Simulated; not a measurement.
# Cost against accuracy in the optics of Bi2TeS2 (model structure), part 2 of 2

How far do the settings move the optical read-outs of Bi2TeS2 (model structure)? The structure is a model built here, which may or may not match a known phase.

DFT, PBE, plane-wave PAW, default files, scalar-relativistic, independent-particle optical response without local fields.

So far. Step 4 (Spin-orbit coupling): The static polarisability goes from 15.2 to 26.9 Å, the least direct gap goes from 1.23 to 0.198 eV, the onset goes from 1.23 to 0.198 eV and the strongest peak, at 2.02 eV before, now lies at 3.41 eV, at 11 times the base run's time. Step 5 (Scissors of 0.5 eV): The static polarisability goes from 15.2 to 12.6 Å, the least direct gap goes from 1.23 to 1.73 eV, the onset goes from 1.23 to 1.73 eV and the strongest peak goes from 2.02 to 2.52 eV, at about the same cost.

## 7. Biaxial strain, x -4.0 %, y -4.0 % (continued)

The absorbance of the free sheet has structure finer than the step of the table below, so its rows give means over 0.5 eV, whole bins alone (the curve runs from 0 to 12 eV). Peaks (eV: height): base run 2.00: 29.0, 2.75: 29.1, 7.40: 15.2; biaxial strain, x -4.0 %, y -4.0 % 2.05: 29.3, 2.90: 29.3, 4.05: 23.2, 4.90: 19.4, 7.45: 16.0.

The runs together. The absorbance of the free sheet by photon energy; means over each step:

| photon energy (eV) | base run (%) | biaxial strain, x -4.0 %, y -4.0 % (%) |
| --- | --- | --- |
| 0.5 | 0 | 0 |
| 1.0 | 0.314 | 0.0997 |
| 1.5 | 9.51 | 7.27 |
| 2.0 | 24.7 | 23.7 |
| 2.5 | 24.6 | 23.8 |
| 3.0 | 25.3 | 26.3 |
| 3.5 | 21.4 | 19.6 |
| 4.0 | 13.9 | 20.5 |
| 4.5 | 11.5 | 14.2 |
| 5.0 | 11.5 | 17.9 |
| 5.5 | 11.2 | 15.4 |
| 6.0 | 12.1 | 12.6 |
| 6.5 | 8.98 | 12.4 |
| 7.0 | 11.4 | 11.8 |
| 7.5 | 14.5 | 15.3 |
| 8.0 | 11.0 | 12.3 |
| 8.5 | 9.79 | 9.91 |
| 9.0 | 8.55 | 9.60 |
| 9.5 | 7.60 | 8.25 |
| 10.0 | 8.09 | 7.81 |
| 10.5 | 8.73 | 8.70 |
| 11.0 | 9.08 | 8.52 |
| 11.5 | 6.91 | 7.83 |

The static polarisability goes from 15.2 to 14.9 Å, the least direct gap goes from 1.23 to 1.31 eV, the onset goes from 1.23 to 1.31 eV and the strongest peak goes from 2.02 to 2.07 eV, at about the same cost.

## 8. Coarser mesh, 6×6×1

A change of the response mesh tests the sum over the zone.

File input.yaml:

```yaml
crystal:
  lattice:
    - [4.1913125493, -3.0e-09, 0.0]
    - [2.0956562773, 3.6297831414, 0.0]
    - [0.0, 0.0, 22.06]
  atoms:
    - { symbol: Bi, position: [0.3333333333, 0.3333333333, 0.4011862386] }
    - { symbol: Bi, position: [0.6666666667, 0.6666666667, 0.5988137614] }
    - { symbol: Te, position: [0.0, 0.0, 0.5] }
    - { symbol: S, position: [0.3333333333, 0.3333333333, 0.6599181529] }
    - { symbol: S, position: [0.6666666667, 0.6666666667, 0.3400818471] }
kpoints:
  mp_grid: { grid: [7, 7, 1] }
scf:
  occupations: { method: fixed }
hamiltonian:
  xc: pbe
  pseudopotentials: { kind: paw }
output:
  optics:
    e_range: [0, 12]
    de: 0.05
    sigma: 0.15
    nscf_kmesh: { grid: [6, 6, 1] }
    bands: { spectra_wanted_up_to: 12 }
```

On the command line:

```
> dft run input.yaml --threads 4 --pin off --max-ram 8192MiB --backend cpu --events-out ev --progress --plain --runs-dir out
```

Wall time 15 s (4 threads of Intel Xeon Platinum 8488C (Sapphire Rapids), shared host); peak memory 1.2 GiB.

This step gave:

| Property | Result |
| --- | --- |
| static polarisability along x | 15.20 Å |
| onset (0.5 % absorbance, or the direct gap if higher) | 1.234 eV |
| strongest absorbance peak | 2.024 eV |
| peak absorbance | 29.15 % |
| least direct gap on the mesh | 1.234 eV |
| bands summed | 83 |
| spectra valid up to | 17.24 eV |
| program's estimate of the k-sum error in Im epsilon | 0.15 % |
| electrons in the f-sum | 33.17 |

The absorbance of the free sheet has structure finer than the step of the table below, so its rows give means over 0.25 eV, whole bins alone (the curve runs from 0 to 12 eV). Peaks (eV: height): base run 2.000: 29.0, 2.750: 29.1, 7.400: 15.2; coarser mesh, 6×6×1 2.000: 29.0, 2.750: 29.1, 7.400: 15.2.

The runs together. The absorbance of the free sheet by photon energy; means over each step:

| photon energy (eV) | base run (%) | coarser mesh, 6×6×1 (%) |
| --- | --- | --- |
| 0.75 | 1.4e-4 | 1.4e-4 |
| 1.00 | 0.0979 | 0.0979 |
| 1.25 | 2.43 | 2.43 |
| 1.50 | 10.2 | 10.2 |
| 1.75 | 16.6 | 16.6 |
| 2.00 | 27.4 | 27.4 |
| 2.25 | 23.4 | 23.4 |
| 2.50 | 24.1 | 24.1 |
| 2.75 | 28.4 | 28.4 |
| 3.00 | 25.0 | 25.0 |
| 3.25 | 22.4 | 22.4 |
| 3.50 | 20.8 | 20.8 |
| 3.75 | 21.1 | 21.1 |
| 4.00 | 12.4 | 12.4 |
| 4.25 | 11.1 | 11.1 |
| 4.50 | 11.9 | 11.9 |
| 4.75 | 10.3 | 10.3 |
| 5.00 | 11.9 | 11.9 |
| 5.25 | 11.7 | 11.7 |
| 5.50 | 11.1 | 11.1 |
| 5.75 | 11.8 | 11.8 |
| 6.00 | 12.5 | 12.5 |
| 6.25 | 10.5 | 10.5 |
| 6.50 | 8.63 | 8.63 |
| 6.75 | 9.09 | 9.09 |
| 7.00 | 11.3 | 11.3 |
| 7.25 | 14.1 | 14.1 |
| 7.50 | 14.9 | 14.9 |
| 7.75 | 13.1 | 13.1 |
| 8.00 | 11.1 | 11.1 |
| 8.25 | 9.32 | 9.32 |
| 8.50 | 10.0 | 10.0 |
| 8.75 | 9.34 | 9.34 |
| 9.00 | 8.57 | 8.57 |
| 9.25 | 8.09 | 8.09 |
| 9.50 | 7.61 | 7.61 |
| 9.75 | 7.38 | 7.38 |
| 10.00 | 8.20 | 8.20 |
| 10.25 | 8.52 | 8.52 |
| 10.50 | 8.71 | 8.71 |
| 10.75 | 9.06 | 9.06 |
| 11.00 | 9.18 | 9.18 |
| 11.25 | 8.45 | 8.45 |
| 11.50 | 6.87 | 6.87 |
| 11.75 | 5.53 | 5.53 |

The static polarisability stays at 15.2 Å, the least direct gap stays at 1.23 eV, the onset stays at 1.23 eV and the strongest peak stays at 2.02 eV, in 45 % of the base run's time.

## 9. The ladder

Missteps, static runs and runs along another axis are left out of this table.

Times are for 4 threads of Intel Xeon Platinum 8488C (Sapphire Rapids), shared host. The runs compared:

| no. | run | static polarisability along x (Å) | onset (0.5 % absorbance, or the direct gap if higher) (eV) | strongest absorbance peak (eV) | time | memory (GiB) |
| --- | --- | --- | --- | --- | --- | --- |
| 1 | spectrum | 15.20 | 1.234 | 2.024 | 33 s | 1.3 |
| 2 | spin-orbit coupling | 26.88 | 0.1985 | 3.413 | 6.1 min | 3.0 |
| 3 | scissors of 0.5 eV | 12.65 | 1.734 | 2.522 | 29 s | 1.3 |
| 4 | biaxial strain, x -4.0 %, y -4.0 % | 14.92 | 1.313 | 2.073 | 28 s | 1.4 |
| 5 | coarser mesh, 6×6×1 | 15.20 | 1.234 | 2.024 | 15 s | 1.2 |

## 10. What came out

```json
{"static polarisability along x": "15.2 Å", "onset (0.5 % absorbance, or the direct gap if higher)": "1.23 eV", "strongest absorbance peak": "2.02 eV", "peak absorbance": "29.1 %"}
```

What this shows: The static polarisability, missteps apart, moves most in “spin-orbit coupling” (+77 %), “scissors of 0.5 eV” (-17 %) and “biaxial strain, x -4.0 %, y -4.0 %” (-2 %). It changes by under 1 % in “coarser mesh, 6×6×1”. Lines 0.15 eV wide carry a tail of absorption under the direct gap, past the threshold already at 1.14 eV. Across the runs of step 9 the static polarisability along x runs from 12.6 Å (scissors of 0.5 eV) to 26.9 Å (spin-orbit coupling), while the wall time spans a factor of 24. Excitons and phonon-assisted transitions are missing, and so are local fields; PBE gaps are as a rule too small, which pulls the onset down and the polarisability up, while the missing spin-orbit coupling works the other way with such heavy atoms. In the base run ε includes the program's bounded estimate of what the bands above those summed add. Spin-orbit coupling is left out of the base run although heavy atoms are present. In the base run the cell is 22.1 Å high, and the in-plane polarisability is (ε − 1) times that height over 4π; a run in another cell uses its own height.

[Logs are printed without paths, hosts, clocks, repeated set-up lines and the standing remarks that a program may print on its own settings, such as how far it seeks lower states.]

[Hosts, paths, dates, database ids (printed as entryN), source tags and the programs' standing remarks are cut or masked in the printed files.]
